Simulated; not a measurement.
# Charge state +1 of V_O (site 2) in ZrO2 (Pca2_1), part 2 of 2

One charge state (+1) of a vacancy in ZrO2 (Pca2_1), run in a cell of 96 host atoms with 1 O taken out.

Plane-wave PAW DFT, PBEsol; relaxation and single points of a defect supercell at fixed charge in a uniform background.

So far: The starting structure; Relaxing the atoms, PBEsol.

## 3. Single point

Level of this step: plane-wave PAW DFT, PBEsol; single point of a charged defect supercell on the structure relaxed with PBEsol; PAW set soft_1.

The relaxed structure is kept and the sampling changed to a 2×2×2 shifted mesh. This run also reports how far each state near the gap is spread, and the spin density at the nuclei.

The sampling is now a 2×2×2 shifted mesh.

qp1_M1.point/input.yaml

```yaml
crystal:
  checkpoint: "../qp1_M1.relax.run"
  host: checkpoint
total_charge: 1
basis:
  ecutwfc: 420
  xc_grid: 2
hamiltonian:
  xc: pbesol
  pseudopotentials: { kind: paw, paw: { folder: soft_1 }, xc_functional: pbe }
kpoints:
  mp_grid: { grid: [2, 2, 2], shift: [0.5, 0.5, 0.5] }
magnetization:
  spin_polarized: true
  initial_magnetization: 1
  spin_locking: { lock_magnetization: hard }
scf:
  occupations: { method: fermi_dirac, width: 0.01 }
  max_iter: 60
output:
  forces: true
  eigenvalues: true
  charged_corrections:
    epsilon: [5.41, 5.73, 5.43]
    static_epsilon: [22.67, 29.02, 27.41]
    defect_position: [0.268601, 0.730942, 0.500039]
  eigenstates: { localisation: true }
  populations: true
  efg: {}
  band_densities: [{ bands: [v1, v1] }, { bands: [c1, c1] }]
  write_density: true
  write_potential: true
  volumetric_format: npy
checkpoint:
  read: "../qp1_M1.relax.run"
  write: "../qp1_M1.point.run"
  compress: false
  write_wavefunctions: false
  write_every: 100000
```

The run is started by

```
> dft run input.yaml --threads 8 --pin off --max-ram 15073MiB --backend cpu --events-out ev --progress --plain --runs-dir out
```

Numbers of over 12 decimals in the logs are rounded to 6 here.

The program printed:

```text
[...]
crystal.checkpoint: the structure is that of <dir>, a `relax` run, at its step 7: its result, under pbesol at a charge of 1 e; 95 atoms read, 0 with a starting moment; crystal.structure_sha256 for this input is
Zr: output.efg is read without spin–orbit coupling, which moves field gradients at and beside such atoms by some per cent and up to a factor of two; PAW files take it under magnetization.noncollinear and magnetization.spin_orbit
[...]
Crystal: 95 atoms, lattice volume = 1076.888 Å³
Basis set: ecut = 420 eV, 21045 PW (Γ), exchange–correlation on 144×160×144 points (8 copies of the dense FFT grid, shifted against one another)
Bands: 476, of which v1, the nominal top of the filled ones, is band 381 counted from 1 (380 counted from 0)
Symmetry: 1 space group operations
[...]
k-points: 4 of 8 (time reversal used)
[...]
Starting moments: Σ|m| = 1 μB on 95 of 95 sites; this step starts from the density that it was given
[...]
SCF iter   6: F=-167633.551160 eV  HF=-167633.551160 eV  |F-HF|=3.41e-9  |Δ(HF+E_count)|=   5.94e-9  Δρ=6.04e-7 (↑6.04e-7 ↓5.82e-7)  dr2=1.14e-8  dr2_m=4.12e-10  M=1.000 μB ∫|m|=1.032 μB  ethr=1.22e-11  ⟨swp⟩=7.0  Hψ=18980  notcnv=0
SCF 1 converged in 6 iterations: F = -167633.551160 eV  dr2 = 1.14e-8
[...]
SCF converged after 6 iterations
Stability checked in part: among states of this total moment the steps that led to this state did not find it unstable. No probe was made; neither looks for a lower state of another moment (fixed_total_moment; see scf.lower_state_search)
Magnetization: 1.0000 μB (381.0000 up, 380.0000 down)
Absolute magnetization: 1.0363 μB (∫|ρ↑−ρ↓|, with the PAW one-centre terms)
[...]
Per-site moments (μB) at R_I (Å): [(0.030255, 0.822235), (9.995328462228987e-5, 0.835877), (0.000379285, 0.839938), [... 92 left out ...]
Free energy (F): -167633.551160 eV
[...]
Internal energy: -167633.551160 eV  (E = F + TS)
E sigma→0 (E₀):  -167633.551160 eV
Fermi energy:    13.692411 (↑ 14.049181, ↓ 12.529939) eV
[...]
--- Forces (eV/Å), atoms counted from 1 ---
  atom   1  Zr    -0.00413826     0.00313092     0.01575649
  atom   2  Zr     0.00167229     0.00506561    -0.00666988
  [... 1 atom left out ...]
  atom   4  Zr    -0.00944445     0.00983736    -0.00811310
  [... 4 atoms left out ...]
  atom   9  O     -0.00109815    -0.01186588    -0.01188936
  [... 19 atoms left out ...]
  atom  29  Zr    -0.00748452     0.00171446    -0.00550532
  [... 2 atoms left out ...]
  atom  32  Zr     0.00957030     0.00537216    -0.00826600
  atom  33  O      0.00527437    -0.00979322    -0.01040809
  [... 7 atoms left out ...]
  atom  41  O     -0.01222984    -0.00541654     0.00904618
  atom  42  O      0.01084734    -0.00546053     0.00925569
  atom  43  O     -0.01558811     0.01241611     0.00201499
  [... 46 atoms left out ...]
  atom  90  O      0.01205008     0.00328886    -0.00150548
  [... 5 atoms left out ...]
  max |Σ_I F_I| component: 1.01e-5 eV/Å
--- PAW observables at the nuclei: V_zz in 10²¹ V/m², potentials from the cell's mean, atoms counted from 1 ---
  atom   1  Zr V_zz =    -7.080314   η = 0.5256   by run symmetry: allowed
            electrostatic potential = -5926.497764 V   contact ρ = 507902.237675 e/Å³   contact ρ_s (e/Å³): all electrons -0.018162, valence +0.041112
  [... 4 lines on atoms farther from the defect left out ...]
  atom   4  Zr V_zz =   +11.613861   η = 0.2276   by run symmetry: allowed
[...]
atom   9  O  V_zz =    +1.848038   η = 0.9716   by run symmetry: allowed
[...]
atom  29  Zr V_zz =    +9.198331   η = 0.4685   by run symmetry: allowed
[...]
atom  32  Zr V_zz =   +12.624342   η = 0.3832   by run symmetry: allowed
[...]
atom  33  O  V_zz =    -1.749261   η = 0.2491   by run symmetry: allowed
[...]
atom  41  O  V_zz =    -3.213719   η = 0.1717   by run symmetry: allowed
[...]
atom  42  O  V_zz =    +1.770872   η = 0.3158   by run symmetry: allowed
[...]
atom  43  O  V_zz =    +2.267636   η = 0.3654   by run symmetry: allowed
[...]
atom  90  O  V_zz =    +2.191621   η = 0.4229   by run symmetry: allowed
[...]
F Makov-Payne    = n/a  (the rows are of the electrons' constant alone; dft place-levels tells what screens the charge)
[...]
--- Band table (eV; the first three rows and the last of 8) ---
[...]
[... further k-points left out ...]
--- Löwdin populations: 95 sites ---
  site symbol       q [e]    m [muB]
     0     Zr     10.6487     0.1432
     1     Zr     10.5657     0.0005
  [... 1 atom left out ...]
     3     Zr     10.6609     0.2004
  [... 4 atoms left out ...]
     8      O      6.6731     0.0024
  [... 19 atoms left out ...]
    28     Zr     10.6378     0.1152
  [... 2 atoms left out ...]
    31     Zr     10.6832     0.2953
    32      O      6.6813     0.0083
  [... 7 atoms left out ...]
    40      O      6.6625     0.0112
    41      O      6.6631     0.0039
    42      O      6.6695     0.0009
  [... 46 atoms left out ...]
    89      O      6.6680     0.0050
  [... 5 atoms left out ...]
  spilling = 0.004198 (of n_electrons = 761.000000)
--- Band densities, each state counted as filled ---
  window                                       electrons  max residual (eV)  cut levels
  bands: [v1, v1]                    1.000000 + 1.000000             1.8e-4           0
  bands: [c1, c1]                    1.000000 + 1.000000             1.7e-4           0
```

Run time: 3.5 min. Hardware: 8 threads of Arm Neoverse V2, shared host; peak memory 9.4 GiB.

In the SCF lines HF is the Harris–Foulkes energy and dr2 the Hartree energy of the density residual, in eV; the loop may stop once dr2 is under the threshold and the program's other checks hold. Hψ counts applications of the Hamiltonian.

Under PBEsol at a 2×2×2 shifted mesh the largest force component on this structure is 0.02 eV/Å.

States next to the filling edge at the first k-point, on the run's own zero (eigenstates.tsv). The participation number counts the atoms that a state is spread over, of 95; bands count from 0.

```tsv
spin	band	energy (eV)	occupation	participation	largest share on	share
down	374	10.724	1.00	21.7	O38	0.10
down	375	10.737	1.00	31.6	O45	0.09
down	376	10.781	1.00	25.0	O83	0.09
down	377	10.803	1.00	32.3	O58	0.06
down	378	10.909	1.00	32.4	O17	0.06
down	379	10.930	1.00	38.6	O68	0.05
down	380	14.133	0.00	10.8	Zr32	0.20
down	381	14.944	0.00	44.7	Zr77	0.06
down	382	14.982	0.00	53.6	Zr5	0.05
down	383	15.025	0.00	48.6	Zr32	0.05
down	384	15.077	0.00	50.6	Zr8	0.05
up	375	10.732	1.00	32.3	O45	0.09
up	376	10.779	1.00	25.4	O83	0.09
up	377	10.800	1.00	32.8	O58	0.06
up	378	10.905	1.00	32.1	O17	0.06
up	379	10.927	1.00	38.2	O68	0.05
up	380	13.257	1.00	10.5	Zr32	0.21
up	381	14.864	0.00	26.6	Zr32	0.11
up	382	14.961	0.00	56.9	Zr5	0.03
up	383	14.998	0.00	51.8	Zr4	0.04
up	384	15.059	0.00	49.8	Zr8	0.05
up	385	15.091	0.00	53.2	Zr30	0.04
```

Under PBEsol at the first k-point of a 2×2×2 shifted mesh, the highest filled state is spin up, spread over 10 of 95 atoms, and the lowest empty one, 0.88 eV above it, is spin down, spread over 11 of 95 atoms.

Valence electrons by atom (Löwdin), nearest atoms first, with the excess over far atoms of the same element, which can also hold differences between inequivalent host sites (the log counts sites from 0):

```tsv
atom	distance from the centre (Å)	electrons	excess
Zr4	2.20	10.661	0.095
Zr32	2.24	10.683	0.118
Zr1	2.32	10.649	0.083
Zr29	2.38	10.638	0.072
O9	2.41	6.673	0.016
O33	2.44	6.681	0.025
O41	2.45	6.662	0.006
O43	2.54	6.669	0.013
```

The largest moments in the atoms' spheres: Zr32 0.07, Zr4 0.04, Zr1 0.03, Zr29 0.02, O41 0.02, O33 0.01 μB.

Contact couplings A = (2/3) μ0 ge μB gN μN ρs / (2S h), for each element's most abundant magnetic isotope:

```tsv
atom	isotope	distance from the centre (Å)	contact spin density (e/Å³)	A (MHz)
Zr32	91Zr	2.24	0.724	-44.7
Zr4	91Zr	2.20	0.700	-43.3
Zr77	91Zr	4.51	0.149	-9.2
Zr29	91Zr	2.38	0.140	-8.7
O60	17O	4.21	0.0734	-6.6
O61	17O	4.26	0.0687	-6.2
O33	17O	2.44	0.0590	-5.3
O41	17O	2.45	0.0574	-5.2
O90	17O	2.62	0.0484	-4.3
Zr25	91Zr	4.20	0.0702	-4.3
```

Spin density in the bc plane at fractional x = 0.269, through the centre, with atoms of Zr and O within 0.45 Å of it.

Ten even steps from '0' (-0.001 e/Å³) to '9' (0.090 e/Å³), each cell a mean:
```
00000000000000000000000000000000
00000000000000000000000000000000
00000000000000000000000000000000
00000000000000000000000000000000
00000000000000000000000000000000
00000000000000000000000100000000
00000000000000000000001310000010
00000000000000000000000000121241
00000000000000000000000011013111
00000000000000000000123345631100
00000000000000000001245679961000
00000000000000000001246789851000
00000000000000000000235788631000
00000000000000000000123565421000
00000000000000000000001222210000
00000000000000000000000000000000
00000000000000000000000100000000
00000000000000000000000100000000
00000000000000000000000100000000
00000000000000000000000000000000
00000000000000000000000000000000
00000000000000000000000000000000
00000000000000000000000000000000
00000000000000000000000000000000
```
Columns run along b (11.4 Å), rows up along c (10.1 Å). Atoms in or near the plane, at fractional coordinates: Zr at (0.87, 0.12), O at (0.73, 0.26), O at (0.27, 0.25), O at (0.27, 0.00), O at (0.03, 0.05), O at (0.73, 0.00), Zr at (0.87, 0.63), O at (0.73, 0.74), O at (0.27, 0.75), O at (0.27, 0.50), O at (0.04, 0.55).

Electrostatic potential energy in the bc plane at fractional x = 0.269, through the centre, with atoms of Zr and O within 0.45 Å of it. With pseudopotentials it is smooth inside the atoms' cores, unlike the true potential.

Values in eV, 13 rows by 16 columns, each cell a mean:
```
 10  -1   3   3 -10   2  -5   7  15  16  14  -8   0  14  15  15
  4 -26 -17  10  12 -11 -31  -4  14  17  16  14  14  15  15  14
 11  -2   2   4  -4   4  -5   8  15  16  14  -4   6  15   9   4
 14  14  13   0 -11  13  14  14  12  10   8 -22  -6   3  -5   7
 11  13  13  12  14  16  16  15   7  -2   8  11   9 -22 -32 -11
-15 -12  14   9   1  15  16   9   1   6  11  15  12  -9 -22  -1
  3   1  11  -3 -25   5  10  11  11  15  15  15  15  12  11  14
  7 -17 -10   9   7  -5 -22  -1  14  16  15  15  15  15  16  16
  6 -19 -11   9  10  -6 -25  -2  14  17  15   3  11  16  13   9
 14   9  10  -4 -16   9   8  12  15  15   9 -25  -5  12   9   9
 15  15  13   8   5  15  16  15  11   3   8   6   8 -14 -23   1
 -2   4  13  12  13  16  17  12   5  -3   5  13   7 -26 -32  -7
-13  -6  14  -2 -19  11  15   7   6  11  10 -19 -10   2  -4   9
```
Columns run along b (11.4 Å; values clipped at the 3rd and 97th percentile), rows up along c (10.1 Å). Atoms in or near the plane, at fractional coordinates: Zr at (0.87, 0.12), O at (0.73, 0.26), O at (0.27, 0.25), O at (0.27, 0.00), O at (0.03, 0.05), O at (0.73, 0.00), Zr at (0.87, 0.63), O at (0.73, 0.74), O at (0.27, 0.75), O at (0.27, 0.50), O at (0.04, 0.55).

Valence density in the bc plane at fractional x = 0.269, through the centre, with atoms of Zr and O within 0.45 Å of it. It is the smooth field of the valence electrons, not physical close to the nuclei.

Ten even steps from '_' (0.0 e/Å³) to '@' (7.3 e/Å³), each cell a mean:
```
____________..--**==..______________________--##==..____________
____......______....__......__________________....______________
____..--::____________::----..__________________________________
____..::::____________..::::..____________________________....__
______________..::..________________________..::..________..::..
____________..--++--..____________________..==##==..______....__
____________..::==::______________________..==##==..____________
________________..__________________________..::..____::----..__
____________________________________________________..==++++::__
..----..______________________......________________..--====::__
--##**::______..--::__________..::..__________________......____
..----..____..==%%**..________....______________________________
______________--**==..__________________________________________
______....______....__......____________________________________
____..--::____________::----..__________________________________
____..::::____________..--::..______________________________..__
______________..::..____....______________..--++::________......
____________..--**--..____________________..**@@++..______....__
____________..--==::______________________..--==::______________
________________..__________________________________..::--::..__
____________________________________________________::==++==::__
::----..______________________......________________..==++==..__
--##++..______..--::__________::::..________::--::..__..::..____
..--::..____..==%%++..________....________..++@@**::____________
```
Columns run along b (11.4 Å), rows up along c (10.1 Å). Atoms in or near the plane, at fractional coordinates: Zr at (0.87, 0.12), O at (0.73, 0.26), O at (0.27, 0.25), O at (0.27, 0.00), O at (0.03, 0.05), O at (0.73, 0.00), Zr at (0.87, 0.63), O at (0.73, 0.74), O at (0.27, 0.75), O at (0.27, 0.50), O at (0.04, 0.55).

From the caveats of place-levels on the PBEsol run of this state at a 2×2×2 shifted mesh, each cut to its opening words:

- charge +1 (1 μB): its displacements don't fall off away from the defect: farther atoms stand 0.014 Å off the host's places

## 4. What came out

```json
{
  "charge": "+1",
  "total moment": "1.00 μB, locked in the input",
  "energy gained in the first finished relaxation of this state as set up": "2.66 eV, from the randomly displaced start",
  "largest displacement from the ideal sites": "0.14 Å",
  "atoms nearest to the centre": "Zr 2.20, Zr 2.24, Zr 2.32, Zr 2.38, O 2.41, O 2.44, O 2.45 Å",
  "correction by place-levels, image charge and alignment (PBEsol)": "-0.01 eV",
  "highest filled state at the first k-point": "spin up, spread over 10 of 95 atoms",
  "lowest empty state at the first k-point": "0.88 eV above it, spin down, spread over 11 of 95 atoms",
  "largest contact hyperfine coupling": "-45 MHz (91Zr, Zr32)"
}
```

What this shows: At charge +1 the cell relaxes by 2.66 eV from its start (a figure that depends in part on that start) in its first finished relaxation; after the last one (PBEsol) atoms stand up to 0.14 Å from the ideal sites; at the first k-point the highest filled state is spread over 10 of 95 atoms and the lowest empty one lies 0.88 eV above it. place-levels (PBEsol) holds charge +1 at 1 μB, and puts (+2/+1) at 2.51 eV and (+1/0) at 2.60 eV above the valence top, with a gap of 3.86 eV. The energy fell by 2.661 eV from the randomly displaced start; against the sites as typed, Zr29 ends farthest off, by 0.14 Å, once the mean shift is taken out. Against a neutral run at the same places, place-levels reads the difference in charge as narrow (1.53 Å where it is widest against the cell, wide from 1.75 Å); the carrier so read can be that of either run. Limits: PBEsol makes the gap too small and tends to spread out bound carriers.

[Logs are printed without paths, hosts, clocks, repeated set-up lines and the standing remarks that a program may print on its own settings, such as how far it seeks lower states.]

[Hosts, paths, dates, database ids (printed as entryN), source tags and the programs' standing remarks are cut or masked in the printed files.]

[A defect's name tells the site on which it was built; relaxed atoms can leave that site.]

[For some hosts the program warned that the k-mesh of the response run may be too coarse for force constants and the static dielectric constant; such warnings are not shown here.]
